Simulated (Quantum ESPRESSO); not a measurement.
# Collinear magnetic orders of TmIn3 with Quantum ESPRESSO

Aim: find out which collinear order of TmIn3 costs least.

Method: PBE with U = 6 eV on Tm f (atomic projectors); plane waves with SSSP 1.3 efficiency PBE potentials, no spin-orbit coupling, in Quantum ESPRESSO 7.5.

### Step 1. The starting structure

Symmetry: Pm-3m, No. 221, cubic system. The conventional cell has a = 4.549 Å, b = 4.549 Å, c = 4.549 Å, α = 90.00°, β = 90.00°, γ = 90.00°. Tm has 12 In at 3.22 Å nearest. Nearest to In lie 4 Tm at 3.22 Å and 8 In at 3.22 Å. Farther neighbours are not listed.

The cell comes from the Crystallography Open Database.

### Step 2. Run 1, typed as ferro +

The signs are those of the starting moments on the seeded atoms, the atoms that are given a moment.

pw.in reads:

```
&CONTROL
  calculation = 'scf'
  prefix = 'pwscf'
  outdir = './tmp'
  pseudo_dir = './pseudo'
  disk_io = 'nowf'
/
&SYSTEM
  ibrav = 0
  celldm(1) = 8
  nat = 4
  ntyp = 2
  ecutwfc = 50
  ecutrho = 400
  nbnd = 42
  occupations = 'smearing'
  smearing = 'fd'
  degauss = 0.00999582
  nspin = 2
  starting_magnetization(1) = 0.087
  starting_magnetization(2) = 0
/
&ELECTRONS
  conv_thr = 8d-09
  electron_maxstep = 150
  mixing_beta = 0.3
/
ATOMIC_SPECIES
Tm    168.9342 Tm.paw.z_23.atompaw.wentzcovitch.v1.2.upf
In    114.8180 In.pbe-dn-rrkjus_psl.0.2.2.UPF
CELL_PARAMETERS alat
   1.0745455176153    0.0000000000000    0.0000000000000
   0.0000000000000    1.0745455176153    0.0000000000000
   0.0000000000000    0.0000000000000    1.0745455176153
ATOMIC_POSITIONS crystal
Tm      0.0000000000    0.0000000000    0.0000000000
In      0.0000000000    0.5000000000    0.5000000000
In      0.5000000000    0.0000000000    0.5000000000
In      0.5000000000    0.5000000000    0.0000000000
K_POINTS automatic
6 6 6 0 0 0
HUBBARD {atomic}
U Tm-4f 6.0000
```

Launch:

```
$ OMP_NUM_THREADS=1 mpirun -n 4 pw.x -nk 4 -in pw.in > pw.out
```

Log:

```text
Program PWSCF v.7.5 starts

     file Tm.paw.z_23.atompaw.wentzcovitch.v1.2.upf: wavefunction(s)  6S 0P 5D 0D 4F 0F renormalized
     file In.pbe-dn-rrkjus_psl.0.2.2.UPF: wavefunction(s)  5S renormalized
     Message from routine setup:
     using ibrav=0 with symmetry is DISCOURAGED, use correct ibrav instead

     K-points division:     npool     =       4
     Subspace diagonalization in iterative solution of the eigenvalue problem:

     G-vector sticks info
     --------------------
     sticks:   dense  smooth     PW     G-vecs:    dense   smooth      PW
     Sum        2361    1185    349                85735    30551    4945

     Using Slab Decomposition

     bravais-lattice index     =            0
     lattice parameter (alat)  =       8.0000  a.u.
     unit-cell volume          =     635.2496 (a.u.)^3
     number of atoms/cell      =            4
     number of atomic types    =            2
     number of electrons       =        62.00
     number of Kohn-Sham states=           42
     kinetic-energy cutoff     =      50.0000  Ry
     charge density cutoff     =     400.0000  Ry
     scf convergence threshold =      8.0E-09
     mixing beta               =       0.3000
     number of iterations used =            8  plain     mixing
     Exchange-correlation= PBE
                           (   1   4   3   4   0   0   0)
     Hubbard projectors: atomic
     Hubbard parameters of DFT+U (Dudarev formulation) in eV:
     U(Tm-4f) =  6.0000

     Internal variables: lda_plus_u =T, lda_plus_u_kind = 0

     Internal variables: orbital_resolved =F, hub_pot_fix =F, apply_U = F

     celldm(1)=   8.000000  celldm(2)=   0.000000  celldm(3)=   0.000000
     celldm(4)=   0.000000  celldm(5)=   0.000000  celldm(6)=   0.000000

     crystal axes: (cart. coord. in units of alat)
               a(1) = (   1.074546   0.000000   0.000000 )
               a(2) = (   0.000000   1.074546   0.000000 )
               a(3) = (   0.000000   0.000000   1.074546 )

     reciprocal axes: (cart. coord. in units 2 pi/alat)
               b(1) = (  0.930626  0.000000  0.000000 )
               b(2) = (  0.000000  0.930626  0.000000 )
               b(3) = (  0.000000  0.000000  0.930626 )

     PseudoPot. # 1 for Tm read from file:
     Tm.paw.z_23.atompaw.wentzcovitch.v1.2.upf
     Pseudo is Projector augmented-wave + core cor, Zval = 23.0
     Generated using ATOMPAW code
     Shape of augmentation charge: BESSEL
     Using radial grid of 1116 points,  8 beta functions with:
                l(1) =   0
                l(2) =   0
                l(3) =   1
                l(4) =   1
                l(5) =   2
                l(6) =   2
                l(7) =   3
                l(8) =   3
     Q(r) pseudized with 0 coefficients

     PseudoPot. # 2 for In read from file:
     In.pbe-dn-rrkjus_psl.0.2.2.UPF
     Pseudo is Ultrasoft + core correction, Zval = 13.0
     Generated using "atomic" code by A. Dal Corso  v.5.0.99 svn rev. 10869
     Using radial grid of 1241 points,  6 beta functions with:
                l(1) =   0
                l(2) =   0
                l(3) =   1
                l(4) =   1
                l(5) =   2
                l(6) =   2
     Q(r) pseudized with 0 coefficients

     atomic species   valence    mass     pseudopotential
     Tm               23.00   168.93420     Tm( 1.00)
     In               13.00   114.81800     In( 1.00)

     Starting magnetic structure
     atomic species   magnetization
     Tm              0.087
     In              0.000

     48 Sym. Ops., with inversion, found

   Cartesian axes

     site n.     atom                  positions (alat units)
         1        Tm     tau(   1) = (   0.0000000   0.0000000   0.0000000  )
         2        In     tau(   2) = (   0.0000000   0.5372728   0.5372728  )
         3        In     tau(   3) = (   0.5372728   0.0000000   0.5372728  )
         4        In     tau(   4) = (   0.5372728   0.5372728   0.0000000  )

     number of k points=    20  Fermi-Dirac smearing, width (Ry)=  0.0100
                       cart. coord. in units 2pi/alat
        k(    1) = (   0.0000000   0.0000000   0.0000000), wk =   0.0046296
        k(    2) = (   0.0000000   0.0000000   0.1551043), wk =   0.0277778
        k(    3) = (   0.0000000   0.0000000   0.3102087), wk =   0.0277778
        k(    4) = (   0.0000000   0.0000000  -0.4653130), wk =   0.0138889
        k(    5) = (   0.0000000   0.1551043   0.1551043), wk =   0.0555556
        [... 15 further k-points ...]

     Dense  grid:    85735 G-vectors     FFT dimensions: (  60,  60,  60)

     Smooth grid:    30551 G-vectors     FFT dimensions: (  40,  40,  40)

     Generating pointlists ...
     new r_m :   0.3134 (alat units)  2.5074 (a.u.) for type    1
     new r_m :   0.3134 (alat units)  2.5074 (a.u.) for type    2

     Initial potential from superposition of free atoms

     starting charge      61.9845, renormalised to      62.0000

     STARTING HUBBARD OCCUPATIONS:

     =================== HUBBARD OCCUPATIONS ===================
     ------------------------ ATOM    1 ------------------------
     Tr[ns(  1)] (up, down, total) =   7.00000  5.00000 12.00000
     Atomic magnetic moment for atom   1 =   2.00000
     [... lines left out ...]
     Number of occupied Hubbard levels =   12.0000

     Atomic wfc used for Hubbard projectors are NOT orthogonalized

     Starting wfcs are   59 randomized atomic wfcs
     Checking if some PAW data can be deallocated...

     Self-consistent Calculation

     iteration #  1     ecut=    50.00 Ry     beta= 0.30
     Davidson diagonalization with overlap
     ethr =  1.00E-02,  avg # of iterations =  4.8

     =================== HUBBARD OCCUPATIONS ===================
     ------------------------ ATOM    1 ------------------------
     Tr[ns(  1)] (up, down, total) =   7.01228  7.00842 14.02070
     Atomic magnetic moment for atom   1 =   0.00385
     [... lines left out ...]
     Number of occupied Hubbard levels =   14.0207

     total energy              =   -1379.69113745 Ry
     estimated scf accuracy    <       2.21558965 Ry

     total magnetization       =     0.24 Bohr mag/cell
     absolute magnetization    =     0.24 Bohr mag/cell

     iteration #  2     ecut=    50.00 Ry     beta= 0.30
     Davidson diagonalization with overlap
     ethr =  3.57E-03,  avg # of iterations =  4.0

     total energy              =   -1374.32382831 Ry
     estimated scf accuracy    <      84.44709782 Ry

     total magnetization       =     1.17 Bohr mag/cell
     absolute magnetization    =     1.25 Bohr mag/cell

     iteration #  3     ecut=    50.00 Ry     beta= 0.30
     Davidson diagonalization with overlap
     ethr =  3.57E-03,  avg # of iterations =  3.0

     total energy              =   -1380.66285137 Ry
     estimated scf accuracy    <       1.42726182 Ry

     total magnetization       =     0.17 Bohr mag/cell
     absolute magnetization    =     0.17 Bohr mag/cell

     [... further iterations left out ...]

     iteration # 28     ecut=    50.00 Ry     beta= 0.30
     Davidson diagonalization with overlap
     ethr =  2.92E-11,  avg # of iterations =  3.0

     total energy              =   -1380.76555390 Ry
     estimated scf accuracy    <       0.00000004 Ry

     total magnetization       =     1.01 Bohr mag/cell
     absolute magnetization    =     1.14 Bohr mag/cell

     iteration # 29     ecut=    50.00 Ry     beta= 0.30
     Davidson diagonalization with overlap
     ethr =  2.92E-11,  avg # of iterations =  1.3

     total energy              =   -1380.76555390 Ry
     estimated scf accuracy    <       0.00000002 Ry

     total magnetization       =     1.01 Bohr mag/cell
     absolute magnetization    =     1.14 Bohr mag/cell

     iteration # 30     ecut=    50.00 Ry     beta= 0.30
     Davidson diagonalization with overlap
     ethr =  2.92E-11,  avg # of iterations =  1.1

     total energy              =   -1380.76555390 Ry
     estimated scf accuracy    <       0.00000001 Ry

     total magnetization       =     1.01 Bohr mag/cell
     absolute magnetization    =     1.14 Bohr mag/cell

     iteration # 31     ecut=    50.00 Ry     beta= 0.30
     Davidson diagonalization with overlap
     ethr =  1.70E-11,  avg # of iterations =  1.2

     Magnetic moment per site  (integrated on atomic sphere of radius R)
     atom   1 (R=0.313)  charge= 21.4068  magn=  1.0697
     atom   2 (R=0.313)  charge= 11.7785  magn= -0.0088
     atom   3 (R=0.313)  charge= 11.7785  magn= -0.0088
     atom   4 (R=0.313)  charge= 11.7785  magn= -0.0088

     End of self-consistent calculation

     =================== HUBBARD OCCUPATIONS ===================
     ------------------------ ATOM    1 ------------------------
     Tr[ns(  1)] (up, down, total) =   6.95567  5.90467 12.86034
     Atomic magnetic moment for atom   1 =   1.05100
     [... lines left out ...]
     Number of occupied Hubbard levels =   12.8603

     [... lines left out ...]
     the Fermi energy is    12.8114 ev

!    total energy              =   -1380.76555390 Ry
     estimated scf accuracy    <          3.1E-09 Ry
     smearing contrib. (-TS)   =      -0.03153738 Ry
     internal energy E=F+TS    =   -1380.73401652 Ry

     The total energy is F=E-TS. E is the sum of the following terms:
     one-electron contribution =    -426.13294905 Ry
     hartree contribution      =     243.63809895 Ry
     xc contribution           =    -178.91495453 Ry
     ewald contribution        =    -532.22043347 Ry
     Hubbard energy            =       0.21342482 Ry
     one-center paw contrib.   =    -487.31720325 Ry

     total magnetization       =     1.01 Bohr mag/cell
     absolute magnetization    =     1.14 Bohr mag/cell

     convergence has been achieved in  31 iterations

=------------------------------------------------------------------------------=
   JOB DONE.
=------------------------------------------------------------------------------=
```

Wall time 86 s (4 MPI ranks of Intel Xeon 6975P-C (Granite Rapids), shared host); peak memory 1.3 GiB.

Spin moment in the atom's sphere by atom:

| atom | spin moment in the atom's sphere (μB) |
| --- | --- |
| Tm1 | 1.07 |
| In2 | -0.01 |
| In3 | -0.01 |
| In4 | -0.01 |

Numbers from this step:

| Item | Value |
| --- | --- |
| smearing term TS | 0.4291 eV |
| magnetization | 1.015 μB |
| absolute magnetization | 1.137 μB |
| final state | ferromagnetic |

### Step 3. Run 2 (antiferro q=(0,0,1/2) +−)

This order needs a doubled cell of 8 atoms. The wavevector q is in fractions of the reciprocal vectors of the crystal's primitive cell, as the cells of these inputs are built from it; moments change sign between cells as cos(2π q·R).

pw.in reads:

```
&CONTROL
  calculation = 'scf'
  prefix = 'pwscf'
  outdir = './tmp'
  pseudo_dir = './pseudo'
  disk_io = 'nowf'
/
&SYSTEM
  ibrav = 0
  celldm(1) = 8
  nat = 8
  ntyp = 3
  ecutwfc = 50
  ecutrho = 400
  nbnd = 77
  occupations = 'smearing'
  smearing = 'fd'
  degauss = 0.00999582
  nspin = 2
  starting_magnetization(1) = 0.087
  starting_magnetization(2) = -0.087
  starting_magnetization(3) = 0
/
&ELECTRONS
  conv_thr = 1.6d-08
  electron_maxstep = 150
  mixing_beta = 0.3
/
ATOMIC_SPECIES
Tm1   168.9342 Tm.paw.z_23.atompaw.wentzcovitch.v1.2.upf
Tm2   168.9342 Tm.paw.z_23.atompaw.wentzcovitch.v1.2.upf
In    114.8180 In.pbe-dn-rrkjus_psl.0.2.2.UPF
CELL_PARAMETERS alat
   1.0745455176153    0.0000000000000    0.0000000000000
   0.0000000000000    1.0745455176153    0.0000000000000
   0.0000000000000    0.0000000000000    2.1490910352307
ATOMIC_POSITIONS crystal
Tm1     0.0000000000    0.0000000000    0.0000000000
Tm2     0.0000000000    0.0000000000    0.5000000000
In      0.0000000000    0.5000000000    0.2500000000
In      0.0000000000    0.5000000000    0.7500000000
In      0.5000000000    0.0000000000    0.2500000000
In      0.5000000000    0.0000000000    0.7500000000
In      0.5000000000    0.5000000000    0.0000000000
In      0.5000000000    0.5000000000    0.5000000000
K_POINTS automatic
6 6 3 0 0 0
HUBBARD {atomic}
U Tm1-4f 6.0000
U Tm2-4f 6.0000
```

Log:

```text
     [... lines left out ...]
Program PWSCF v.7.5 starts
     [... lines left out ...]
     number of atoms/cell      =            8
     [... lines left out ...]
     number of electrons       =       124.00
     number of Kohn-Sham states=           77
     kinetic-energy cutoff     =      50.0000  Ry
     charge density cutoff     =     400.0000  Ry
     scf convergence threshold =      1.6E-08
     [... lines left out ...]
     16 Sym. Ops., with inversion, found
     [... lines left out ...]
     number of k points=    20  Fermi-Dirac smearing, width (Ry)=  0.0100
     [... lines left out ...]
     iteration #149     ecut=    50.00 Ry     beta= 0.30
     [... lines left out ...]
[key lines of the parts left out:]
total energy              =   -2761.53131663 Ry
total magnetization       =     0.03 Bohr mag/cell
```

It took 23 min on 4 MPI ranks; peak memory 2.7 GiB.

Residual by cycle:

cycle, log10 residual and a bar from the least value:
```
        1        1.8 ##############################
       14        0.0 ###############
       28       -0.6 ##########
       41       -1.8 #
       54       -1.7 ##
       68       -0.7 ##########
       81       -1.0 #######
       95       -1.4 #####
      108       -1.6 ##
      121       -1.0 ########
      135       -1.4 ####
      148       -1.9
```

The run was cut off at its time limit.

After 148 cycles the residual stands at 0.012.

(Part 1 of 2 ends here.)

[Logs and program files are shortened in this print: banners, set-up blocks, solver, clock and traceback lines can be left out without a mark of their own.]

[Logs are printed without paths, hosts, clocks, repeated set-up lines and the standing remarks that a program may print on its own settings, such as how far it seeks lower states.]

[Hosts, paths, dates, database ids (printed as entryN), source tags and the programs' standing remarks are cut or masked in the printed files.]

[Where a cell is said to come from a database of computed structures, the database is the Materials Project.]
